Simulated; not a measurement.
# O_C-V_Si (Si site 1) axial (0) in a 96-atom cell of SiC (P6_3mc)

Wanted: the geometry of O_C-V_Si (Si site 1) axial at charge 0 in SiC (P6_3mc), and the states that it brings. We take a cell of 96 host atoms with 1 site emptied and 1 O put on a site of the host.

Main program and level: unnamed code; plane-wave PAW DFT, PBE; relaxation and single points of a defect supercell.

### 1. Set-up

The cell holds 95 atoms: 47 Si, 47 C and 1 O. Its edges and angles: a = 10.718 Å, b = 10.718 Å, c = 10.129 Å, α = 90.0°, β = 90.0°, γ = 120.0°. It derives from SiC (space group P6_3mc). Nearest the centre at fractional (0.500, 0.500, 0.594): O87 at 0.95 Å, C45 at 2.38 Å, C67 at 2.38 Å, C91 at 2.38 Å, Si79 at 2.39 Å, Si78 at 2.39 Å, Si9 at 2.39 Å, Si50 at 3.24 Å.

Screening for the image-charge correction: ε∞ = (7.02, 7.02, 7.32), ε0 = (10.34, 10.34, 11.03), from a response run on this crystal (DFPT, PBE) at that run's own cell.

The cell's shortest repeat is 10.1 Å.

The total moment is held at 2 μB.

### 2. Relaxation, PBE

Random displacements of about 0.05 Å break the site symmetry at the start, so that the relaxation can reach a distorted minimum if there is one. Forces are taken at the zone centre alone. The moment is locked at 2 μB to get this spin state; other moments, where tried, are runs of their own.

q0_M2.relax_smeared/input.yaml

```yaml
crystal:
  lattice:
    - [9.28237719, 5.35918297, 0.0]
    - [-9.28237719, 5.35918297, 0.0]
    - [0.0, 0.0, 10.12929976]
  atoms:
    - { symbol: Si, position: [0.0, 0.0, 0.49984705] }
    - { symbol: Si, position: [0.16666667, 0.33333333, 0.49984705] }
    - { symbol: Si, position: [0.33333333, 0.16666667, 0.49984705] }
[... 3 atom lines left out ...]
    - { symbol: Si, position: [0.0, 0.16666667, 0.74990194] }
    - { symbol: Si, position: [0.16666667, 0.0, 0.74990194] }
    - { symbol: Si, position: [0.33333333, 0.33333333, 0.74990194] }
[... 7 atom lines left out ...]
    - { symbol: C, position: [0.16666667, 0.33333333, 0.68730009] }
    - { symbol: C, position: [0.33333333, 0.16666667, 0.68730009] }
    - { symbol: C, position: [0.0, 0.33333333, 0.43794092] }
    - { symbol: C, position: [0.16666667, 0.16666667, 0.43794092] }
    - { symbol: C, position: [0.33333333, 0.0, 0.43794092] }
[... 2 atom lines left out ...]
    - { symbol: C, position: [0.33333333, 0.33333333, 0.93794079] }
[... 2 atom lines left out ...]
    - { symbol: Si, position: [0.33333333, 0.66666667, 0.49984705] }
[... 2 atom lines left out ...]
    - { symbol: Si, position: [0.33333333, 0.5, 0.24990202] }
    - { symbol: Si, position: [0.0, 0.66666667, 0.74990194] }
    - { symbol: Si, position: [0.16666667, 0.5, 0.74990194] }
    - { symbol: Si, position: [0.33333333, 0.83333333, 0.74990194] }
[... 8 atom lines left out ...]
    - { symbol: C, position: [0.33333333, 0.66666667, 0.68730009] }
    - { symbol: C, position: [0.0, 0.83333333, 0.43794092] }
    - { symbol: C, position: [0.16666667, 0.66666667, 0.43794092] }
    - { symbol: C, position: [0.33333333, 0.5, 0.43794092] }
[... 4 atom lines left out ...]
    - { symbol: Si, position: [0.66666667, 0.33333333, 0.49984705] }
[... 1 atom line left out ...]
    - { symbol: Si, position: [0.5, 0.33333333, 0.24990202] }
[... 2 atom lines left out ...]
    - { symbol: Si, position: [0.5, 0.16666667, 0.74990194] }
    - { symbol: Si, position: [0.66666667, 0.0, 0.74990194] }
    - { symbol: Si, position: [0.83333333, 0.33333333, 0.74990194] }
[... 7 atom lines left out ...]
    - { symbol: C, position: [0.66666667, 0.33333333, 0.68730009] }
[... 1 atom line left out ...]
    - { symbol: C, position: [0.5, 0.33333333, 0.43794092] }
    - { symbol: C, position: [0.66666667, 0.16666667, 0.43794092] }
    - { symbol: C, position: [0.83333333, 0.0, 0.43794092] }
[... 3 atom lines left out ...]
    - { symbol: Si, position: [0.66666667, 0.83333333, 0.49984705] }
    - { symbol: Si, position: [0.83333333, 0.66666667, 0.49984705] }
[... 1 atom line left out ...]
    - { symbol: Si, position: [0.66666667, 0.66666667, 0.24990202] }
[... 1 atom line left out ...]
    - { symbol: Si, position: [0.5, 0.66666667, 0.74990194] }
    - { symbol: Si, position: [0.66666667, 0.5, 0.74990194] }
    - { symbol: Si, position: [0.83333333, 0.83333333, 0.74990194] }
    - { symbol: Si, position: [0.5, 0.5, 0.99984698] }
[... 2 atom lines left out ...]
    - { symbol: C, position: [0.5, 0.5, 0.18730022] }
[... 2 atom lines left out ...]
    - { symbol: O, position: [0.5, 0.5, 0.68730009] }
    - { symbol: C, position: [0.66666667, 0.83333333, 0.68730009] }
    - { symbol: C, position: [0.83333333, 0.66666667, 0.68730009] }
    - { symbol: C, position: [0.5, 0.83333333, 0.43794092] }
    - { symbol: C, position: [0.66666667, 0.66666667, 0.43794092] }
    - { symbol: C, position: [0.83333333, 0.5, 0.43794092] }
    - { symbol: C, position: [0.5, 0.66666667, 0.93794079] }
    - { symbol: C, position: [0.66666667, 0.5, 0.93794079] }
    - { symbol: C, position: [0.83333333, 0.83333333, 0.93794079] }
  host:
    repeats: [2, 2, 1]
    atoms:
      - { symbol: Si, position: [0.0, 0.0, 0.49984705] }
      - { symbol: Si, position: [0.33333333, 0.66666667, 0.49984705] }
      # ... 22 more atoms of the perfect host
basis:
  ecutwfc: 420
  xc_grid: 2
hamiltonian:
  xc: pbe
kpoints:
  mp_grid: { grid: [1, 1, 1] }
magnetization:
  spin_polarized: true
  initial_magnetization: 2
  spin_locking: { lock_magnetization: hard }
scf:
  occupations: { method: fermi_dirac, width: 0.01 }
  max_iter: 100
output:
  forces: true
  charged_corrections:
    epsilon: [7.02, 7.02, 7.32]
    static_epsilon: [10.34, 10.34, 11.03]
    defect_position: [0.5, 0.5, 0.593574]
relax:
  f_tol: 0.01
  max_steps: 80
  random_displacement: { amplitude: 0.05, seed: 1812 }
checkpoint:
  write: "../q0_M2.relax_smeared.run"
  compress: false
  write_wavefunctions: true
  write_every: 100000
```

On the command line:

```console
$ dft run input.yaml --threads 4 --pin off --max-ram 9420MiB --backend cpu --events-out ev --progress --plain --runs-dir out
```

Numbers of over 12 decimals in the logs are rounded to 6 here.

The program printed:

```text
[... repeated set-up lines and file paths are left out, and long positions are rounded to six places ...]
Engine: dft, aarch64-unknown-linux-gnu
Pseudopotentials: kind: paw
Pseudopotential: Si, paw, valence charge 4, recommended cutoff 420 eV (normal), Si.paw
Pseudopotential: C, paw, valence charge 4, recommended cutoff 420 eV (normal), C.paw
Pseudopotential: O, paw, valence charge 6, recommended cutoff 420 eV (normal), O.paw
Functional definition: PBE
  parameter kappa = 0.804
  parameter beta = 0.066725
  exchange = pbe_x(kappa = kappa, mu = beta*pi^2/3)
  correlation = pbe_c(beta = beta)
Crystal: 95 atoms, lattice volume = 1007.783 Å³
Basis set: ecut = 420 eV, 19671 PW (Γ), exchange–correlation on 144×144×144 points (8 copies of the dense FFT grid, shifted against one another)
Bands: 287, of which v1, the nominal top of the filled ones, is band 191 counted from 1 (190 counted from 0)
Symmetry: 1 space group operations
k-points: 1
Non-local potential: Si, projectors of the file, l = 0: 2, l = 1: 2, l = 2: 2
Non-local potential: C, projectors of the file, l = 0: 2, l = 1: 2, l = 2: 1
Non-local potential: O, projectors of the file, l = 0: 2, l = 1: 2, l = 2: 1
PAW form: soft (Blöchl's): semilocal exchange-correlation on the pseudo side does not see the compensation charge
PAW one-centre angular grid: Si, 110 points (default); XC on 64 Gauss nodes
PAW one-centre angular grid: C, 110 points (default); XC on 64 Gauss nodes
PAW one-centre angular grid: O, 110 points (default); XC on 64 Gauss nodes
Initial density: superposition of atomic densities (chi_scale 0.1, normalization cell, long waves kept (reshape's long-wave potential 0.51 eV rms))
Starting moments: Σ|m| = 2 μB on 95 of 95 sites
Initial wavefunctions: pseudopotential atomic-orbital guess
Functional: x = pbe(κ = 0.804, μ = 0.219515), c = pbe(β = 0.066725)
SCF iter   1: F=—  HF=-42347.271151 eV  |F-HF|=—  |Δ(HF+E_count)|=         —  Δρ=8.18e-2 (↑7.72e-2 ↓8.18e-2)  dr2=3.57e2  dr2_m=6.02e-1  M=2.000 μB ∫|m|=2.011 μB  β_m=0.30  ethr=3.10e-3  ⟨swp⟩=7.0  Hψ=2626  notcnv=0  defer=98
preconditioner: auto → Resta (q_TF=auto, 2.321 Å⁻¹)  ε∞=4.3  [insulator: Δε(μ)=0.052 eV  Ē_g=12.615 eV  σ=0.010 eV  W_gap=0.86  n_scr=210 (ndim 8)  ℏωp=22.9 eV  f_vac=0.000  D(μ)=12.64/eV (n_scr^D=70)  ε∞_Penn≈4.3]
spin=Collinear: Resta preconditioning applied to the charge; magnetization (m = ρ↑ − ρ↓) channel mixes plain (no charge-response kernel on spin).
SCF iter   2: F=—  HF=-42279.858613 eV  |F-HF|=—  |Δ(HF+E_count)|=    6.74e1  Δρ=4.31e-2 (↑4.20e-2 ↓4.31e-2)  dr2=8.88e1  dr2_m=3.84e-1  M=2.000 μB ∫|m|=2.035 μB  β_m=0.42  ethr=3.10e-3  ⟨swp⟩=4.0  Hψ=1418  notcnv=0  defer=178
SCF iter   3: F=—  HF=-42257.555155 eV  |F-HF|=—  |Δ(HF+E_count)|=    2.23e1  Δρ=1.88e-2 (↑1.88e-2 ↓1.82e-2)  dr2=1.34e1  dr2_m=6.18e-2  M=2.000 μB ∫|m|=2.137 μB  β_m=0.42  ethr=3.10e-3  ⟨swp⟩=3.5  Hψ=1209  notcnv=0  defer=178
SCF iter   4: F=—  HF=-42255.191340 eV  |F-HF|=—  |Δ(HF+E_count)|=    2.36e0  Δρ=9.00e-3 (↑9.00e-3 ↓8.99e-3)  dr2=2.48e0  dr2_m=1.34e-2  M=2.000 μB ∫|m|=2.121 μB  β_m=0.67  ethr=3.10e-3  ⟨swp⟩=3.5  Hψ=918  notcnv=0  defer=178
SCF iter   5: F=—  HF=-42254.966327 eV  |F-HF|=—  |Δ(HF+E_count)|=   2.25e-1  Δρ=2.61e-3 (↑1.84e-3 ↓2.61e-3)  dr2=2.62e-1  dr2_m=4.56e-3  M=2.000 μB ∫|m|=2.169 μB  β_m=0.66  ethr=6.49e-4  ⟨swp⟩=3.5  Hψ=892  notcnv=0  defer=178
SCF iter   6: F=—  HF=-42254.953466 eV  |F-HF|=—  |Δ(HF+E_count)|=   1.29e-2  Δρ=1.40e-3 (↑7.95e-4 ↓1.40e-3)  dr2=5.12e-2  dr2_m=1.72e-3  M=2.000 μB ∫|m|=2.175 μB  β_m=0.70  ethr=6.85e-5  ⟨swp⟩=2.5  Hψ=836  notcnv=0  defer=178
SCF iter   7: F=—  HF=-42254.952054 eV  |F-HF|=—  |Δ(HF+E_count)|=   1.41e-3  Δρ=5.84e-4 (↑2.56e-4 ↓5.84e-4)  dr2=7.87e-3  dr2_m=4.94e-4  M=2.000 μB ∫|m|=2.179 μB  β_m=0.84  ethr=1.34e-5  ⟨swp⟩=4.0  Hψ=800  notcnv=0  defer=178
SCF iter   8: F=—  HF=-42254.952863 eV  |F-HF|=—  |Δ(HF+E_count)|=   8.09e-4  Δρ=1.63e-4 (↑8.99e-5 ↓1.63e-4)  dr2=7.80e-4  dr2_m=6.07e-5  M=2.000 μB ∫|m|=2.183 μB  β_m=0.87  ethr=2.06e-6  ⟨swp⟩=3.0  Hψ=794  notcnv=0  defer=178
SCF iter   9: F=—  HF=-42254.953890 eV  |F-HF|=—  |Δ(HF+E_count)|=   1.03e-3  Δρ=7.02e-5 (↑3.31e-5 ↓7.02e-5)  dr2=1.37e-4  dr2_m=1.00e-5  M=2.000 μB ∫|m|=2.185 μB  β_m=0.79  ethr=2.04e-7  ⟨swp⟩=2.0  Hψ=822  notcnv=0  defer=178
SCF iter  10: F=—  HF=-42254.953880 eV  |F-HF|=—  |Δ(HF+E_count)|=   1.02e-5  Δρ=1.79e-5 (↑1.74e-5 ↓1.79e-5)  dr2=1.45e-5  dr2_m=4.16e-7  M=2.000 μB ∫|m|=2.186 μB  β_m=0.78  ethr=3.59e-8  ⟨swp⟩=2.5  Hψ=779  notcnv=0  defer=178
SCF iter  11: F=—  HF=-42254.953880 eV  |F-HF|=—  |Δ(HF+E_count)|=   1.57e-7  Δρ=7.82e-6 (↑7.82e-6 ↓6.56e-6)  dr2=2.14e-6  dr2_m=6.37e-8  M=2.000 μB ∫|m|=2.186 μB  β_m=0.75  ethr=6.54e-10  ⟨swp⟩=4.5  Hψ=1639  notcnv=0
SCF iter  12: F=-42254.953880 eV  HF=-42254.953880 eV  |F-HF|=1.71e-9  |Δ(HF+E_count)|=   4.11e-8  Δρ=1.64e-6 (↑1.64e-6 ↓1.28e-6)  dr2=6.36e-8  dr2_m=6.16e-9  M=2.000 μB ∫|m|=2.186 μB  ethr=5.60e-10  ⟨swp⟩=3.5  Hψ=1347  notcnv=0
SCF 1 converged in 12 iterations: F = -42254.953880 eV  dr2 = 6.36e-8
  greatest PAW one-centre occupation: 0.865 electrons in one spin orbital (limit 2), on the O atom at site 86 (counted from 0), in its partial waves of l = 0
relax step   1: F+E_penalty+E_count = -42254.95388016 eV  Δ(F+E_penalty+E_count) = +0.000e0 eV  max|allowed force component| = 2.517e0 eV/Å  Δτ_max = 0.0000 Å  (12 SCF iters, dr2 threshold 2.50e-6 eV, accepted)
[... the SCF cycles and remarks between the steps are left out from here to the last step ...]
relax step   2: F+E_penalty+E_count = -42257.82007910 eV  Δ(F+E_penalty+E_count) = -2.866e0 eV  max|allowed force component| = 1.221e0 eV/Å  Δτ_max = 0.1969 Å  (6 SCF iters, dr2 threshold 1.00e-4 eV, accepted)
relax step   3: F+E_penalty+E_count = -42258.61808072 eV  Δ(F+E_penalty+E_count) = -7.980e-1 eV  max|allowed force component| = 1.253e0 eV/Å  Δτ_max = 0.2000 Å  (6 SCF iters, dr2 threshold 9.32e-5 eV, accepted)
relax step   4: F+E_penalty+E_count = -42258.75914054 eV  Δ(F+E_penalty+E_count) = -1.411e-1 eV  max|allowed force component| = 8.884e-2 eV/Å  Δτ_max = 0.1008 Å  (5 SCF iters, dr2 threshold 1.00e-4 eV, accepted)
relax step   5: F+E_penalty+E_count = -42258.76227202 eV  Δ(F+E_penalty+E_count) = -3.131e-3 eV  max|allowed force component| = 2.499e-2 eV/Å  Δτ_max = 0.0082 Å  (6 SCF iters, dr2 threshold 4.93e-7 eV, accepted)
SCF iter   1: F=—  HF=-42258.761446 eV  |F-HF|=—  |Δ(HF+E_count)|=         —  Δρ=5.11e-5 (↑5.11e-5 ↓5.05e-5)  dr2=1.09e-4  dr2_m=5.54e-7  M=2.000 μB ∫|m|=2.183 μB  β_m=0.30  ethr=5.34e-7  ⟨swp⟩=4.0  Hψ=1334  notcnv=0  defer=178
SCF iter   2: F=—  HF=-42258.761444 eV  |F-HF|=—  |Δ(HF+E_count)|=   1.65e-6  Δρ=3.60e-5 (↑3.60e-5 ↓3.55e-5)  dr2=5.27e-5  dr2_m=3.08e-7  M=2.000 μB ∫|m|=2.183 μB  β_m=0.63  ethr=2.87e-8  ⟨swp⟩=1.0  Hψ=662  notcnv=0  defer=178
SCF iter   3: F=—  HF=-42258.762410 eV  |F-HF|=—  |Δ(HF+E_count)|=   9.66e-4  Δρ=9.08e-6 (↑8.78e-6 ↓9.08e-6)  dr2=3.04e-6  dr2_m=1.55e-8  M=2.000 μB ∫|m|=2.183 μB  β_m=0.59  ethr=1.38e-8  ⟨swp⟩=2.0  Hψ=778  notcnv=0  defer=178
SCF iter   4: F=—  HF=-42258.762410 eV  |F-HF|=—  |Δ(HF+E_count)|=   4.93e-7  Δρ=3.04e-6 (↑2.81e-6 ↓3.04e-6)  dr2=2.89e-7  dr2_m=4.32e-9  M=2.000 μB ∫|m|=2.183 μB  β_m=0.73  ethr=7.97e-10  ⟨swp⟩=2.0  Hψ=778  notcnv=0  defer=178
SCF iter   5: F=-42258.762410 eV  HF=-42258.762410 eV  |F-HF|=2.27e-9  |Δ(HF+E_count)|=   2.18e-8  Δρ=6.71e-7 (↑6.71e-7 ↓6.64e-7)  dr2=1.94e-8  dr2_m=3.02e-10  M=2.000 μB ∫|m|=2.183 μB  ethr=2.62e-11  ⟨swp⟩=4.0  Hψ=1728  notcnv=0
SCF 6 converged in 5 iterations: F = -42258.762410 eV  dr2 = 1.94e-8
relax step   6: F+E_penalty+E_count = -42258.76240998 eV  Δ(F+E_penalty+E_count) = -1.380e-4 eV  max|allowed force component| = 1.255e-3 eV/Å  Δτ_max = 0.0018 Å  (5 SCF iters, accepted)
NSCF: frozen V_eff on 1 k-points
the band table was solved once a step of the walk had ended and its energy, with any forces and stress, was formed, with the checks that follow a solve (2783 applications of the Hamiltonian). They found nothing against the state; [...]
SCF converged after 5 iterations
Magnetization: 2.0000 μB (192.0000 up, 190.0000 down)
Absolute magnetization: 2.1869 μB (∫|ρ↑−ρ↓|, with the PAW one-centre terms)
Spin contamination: 0.0137 ħ² per cell (⟨S²⟩ above its minimum at these occupations)
Per-site moments (μB) at R_I (Å): [(0.00113129, 0.779625), (0.000686412, 0.754920), (0.000685248, 0.754926), [... 92 left out ...]
Free energy (F): -42258.762410 eV
Harris-Foulkes:  -42258.762410 eV  (|F-HF|=2.27e-9)
Internal energy: -42258.762410 eV  (E = F + TS)
E sigma→0 (E₀):  -42258.762410 eV
Fermi energy:    10.051767 (↑ 10.349309, ↓ 9.895848) eV
--- Per-component energies (eV) ---
  E_band       = 1211.059479
  E_kinetic    = 6513.352057
  E_local      = -5578.219493  (includes V_loc(G=0)·N_el)
  E_nonlocal   = 2475.123753
  E_hartree    = 1739.679639
  E_xc         = -5016.082913
  E_vxc        = -5213.058223  (∫ρ·V_xc dr)
  E_paw        = -28923.090724  (= ΣΔE_a)
  E_vpaw       = -465.502236  (= ΣTr[D̂ρ^β])
  E_aug_tail   = 0.003072  (compensation charges beyond the density's cutoff)
  E_ewald      = -13469.527802
  E_smearing   = -0.000000  (= −TS)
  E_closure    = -0.000000  (closes the sum)
  Σ components = -42258.762410   (vs F -42258.762410, Δ=0.00e0)
--- Forces (eV/Å), atoms counted from 1 ---
  atom   1  Si    -0.00007015    -0.00036430     0.00093121
  atom   2  Si     0.00018812    -0.00030722     0.00043762
  [... 6 atoms left out ...]
  atom   9  Si    -0.00007196     0.00027973     0.00107818
  [... 17 atoms left out ...]
  atom  27  Si     0.00028786     0.00032741     0.00081220
  [... 14 atoms left out ...]
  atom  42  C      0.00022909     0.00006846     0.00099787
  [... 2 atoms left out ...]
  atom  45  C     -0.00118734    -0.00075108    -0.00065606
  [... 4 atoms left out ...]
  atom  50  Si    -0.00067182    -0.00015674     0.00066749
  [... 16 atoms left out ...]
  atom  67  C      0.00084389    -0.00048990    -0.00043730
  [... 10 atoms left out ...]
  atom  78  Si    -0.00000250    -0.00092358     0.00035559
  atom  79  Si    -0.00006675    -0.00086164     0.00046198
  [... 7 atoms left out ...]
  atom  87  O     -0.00041538    -0.00048381    -0.00064976
  [... 3 atoms left out ...]
  atom  91  C      0.00007384     0.00095584    -0.00044835
  [... 4 atoms left out ...]
  max |Σ_I F_I| component: 1.14e-5 eV/Å
--- Band table (eV) ---
  k-point 0 ↑: bands = ["-11.5493", "-6.1525", "-5.0190", "-4.9738", [... 279 left out ...] "17.1408", "17.1408", "17.1884", "17.1885"]
  k-point 0 ↓: bands = ["-11.5493", "-6.1389", "-5.0132", "-4.9455", [... 279 left out ...] "17.1446", "17.1447", "17.1966", "17.1967"]
--- Relaxed structure (6 steps of the walk, 6 accepted, 0 SCFs on fresh bases) ---
  F+E_penalty+E_count = -42258.76240998 eV   max|allowed force component| = 1.255e-3 eV/Å
  atoms:
    - { symbol: Si, position: [-0.001347, -0.001559, 0.498344] }
    - { symbol: Si, position: [0.168938, 0.333484, 0.497862] }
    [... 6 atoms left out ...]
    - { symbol: Si, position: [0.330486, 0.330273, 0.752832] }
    [... 17 atoms left out ...]
    - { symbol: Si, position: [0.334992, 0.665597, 0.497860] }
    [... 14 atoms left out ...]
    - { symbol: C, position: [0.335010, 0.664021, 0.686259] }
    [... 2 atoms left out ...]
    - { symbol: C, position: [0.318972, 0.499541, 0.431080] }
    [... 4 atoms left out ...]
    - { symbol: Si, position: [0.665815, 0.334780, 0.497860] }
    [... 16 atoms left out ...]
    - { symbol: C, position: [0.499753, 0.318747, 0.431075] }
    [... 10 atoms left out ...]
    - { symbol: Si, position: [0.499758, 0.668812, 0.752836] }
    - { symbol: Si, position: [0.669026, 0.499544, 0.752836] }
    [... 7 atoms left out ...]
    - { symbol: O, position: [0.499759, 0.499542, 0.713681] }
    [... 3 atoms left out ...]
    - { symbol: C, position: [0.680543, 0.680330, 0.431074] }
    [... 4 atoms left out ...]
```

Elapsed: 77 s, on 4 threads of Arm Neoverse V2, shared host; peak memory 1.9 GiB; 4.9 min of CPU time.

Relaxation path:

| step | energy less that of the first step (eV) | largest force component (eV/Å) |
| --- | --- | --- |
| 1 | 0.0000 | 2.5168 |
| 2 | -2.8662 | 1.2214 |
| 3 | -3.6642 | 1.2533 |
| 4 | -3.8053 | 0.0888 |
| 5 | -3.8084 | 0.0250 |
| 6 | -3.8085 | 0.0013 |

The atoms that moved most (Å, from the sites as typed, ahead of the random displacement, the mean shift of all atoms taken out):

| atom | dx | dy | dz | length |
| --- | --- | --- | --- | --- |
| O87 | 0.000 | 0.000 | 0.273 | 0.273 |
| C67 | 0.131 | -0.076 | -0.064 | 0.164 |
| C91 | 0.000 | 0.151 | -0.064 | 0.164 |
| C45 | -0.131 | -0.076 | -0.064 | 0.164 |
| Si79 | 0.024 | 0.014 | 0.035 | 0.045 |
| Si78 | -0.024 | 0.014 | 0.035 | 0.045 |
| Si9 | 0.000 | -0.028 | 0.035 | 0.045 |
| C42 | 0.038 | -0.001 | -0.005 | 0.039 |

The largest force component ends at 0.0013 eV/Å, within the tolerance of 0.01 eV/Å. The energy fell by 3.81 eV, counted from the randomly displaced start.

Neighbours of the ideal centre at the end:

| atom | distance (Å) |
| --- | --- |
| O87 | 1.217 |
| Si78 | 2.425 |
| Si79 | 2.428 |
| Si9 | 2.431 |
| C91 | 2.540 |
| C45 | 2.543 |
| C67 | 2.545 |
| C88 | 3.193 |
| C89 | 3.195 |
| C42 | 3.195 |
| C65 | 3.199 |
| C17 | 3.199 |
| C18 | 3.201 |
| Si73 | 3.216 |
| Si74 | 3.218 |
| Si27 | 3.218 |

(Continued in part 2 of 2.)

[Logs are printed without paths, hosts, clocks, repeated set-up lines and the standing remarks that a program may print on its own settings, such as how far it seeks lower states.]

[Hosts, paths, dates, database ids (printed as entryN), source tags and the programs' standing remarks are cut or masked in the printed files.]

[A defect's name tells the site on which it was built; relaxed atoms can leave that site.]

[For some hosts the program warned that the k-mesh of the response run may be too coarse for force constants and the static dielectric constant; such warnings are not shown here.]
